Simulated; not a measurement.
Computed results, one entry a study.

```
GdO (F-43m): from the cell to its phonons
1.0
     0.00000    2.67149    2.67149
     2.67149    0.00000    2.67149
     2.67149    2.67149    0.00000
Gd O
1 1
Direct
  0.00000 0.00000 0.00000
  0.25000 0.25000 0.25000
# method: DFT PBE, scalar-relativistic, plane waves, norm-conserving pseudopotentials, 4f in core
# program: unnamed code
# settings of one run: cutoff 1240 eV, 16×16×16 k-mesh, 4×4×4 q-mesh, Methfessel-Paxton occupations, smearing width 0.2 eV
# cost: 4 runs, 18 min in all on 8 threads of Intel Xeon Platinum 8375C at 2.90GHz (Ice Lake), shared host (the runs of this entry)
# notes: The files freeze the 4f shell of Gd into the core, so its moment is left out. The program’s warnings: eigensolver not converged and vibrations at or below zero. With no gap, or one that is small against the smearing, the frequencies hang on the k mesh and the smearing, most of all near Kohn anomalies. The phonon runs are without spin polarisation, although the cell has an odd electron count. The 4f electrons are frozen in the core as for a trivalent ion. Spin-orbit coupling is left out, which can matter for the heavy elements here. A phonon run warned that its eigensolver left some bands unconverged in a pass. [rest of the remark cut]
# space group after relaxation (within 0.01 Å): F-43m
# volume per atom: 19.1 Å³
# electronic character: no gap on this mesh
# highest optical mode at the zone centre (no LO-TO term): 217 cm⁻¹
# lowest optical zone-centre mode: 217 cm⁻¹
# lowest mode on the q mesh (acoustic modes at Γ apart): -33.5 cm⁻¹
# highest frequency on the path or at a solved wavevector: 357 cm⁻¹
# imaginary modes on the 4×4×4 q mesh: yes
```

[Logs are printed without paths, hosts, clocks, repeated set-up lines and the standing remarks that a program may print on its own settings, such as how far it seeks lower states.]

[Hosts, paths, dates, database ids (printed as entryN), source tags and the programs' standing remarks are cut or masked in the printed files.]
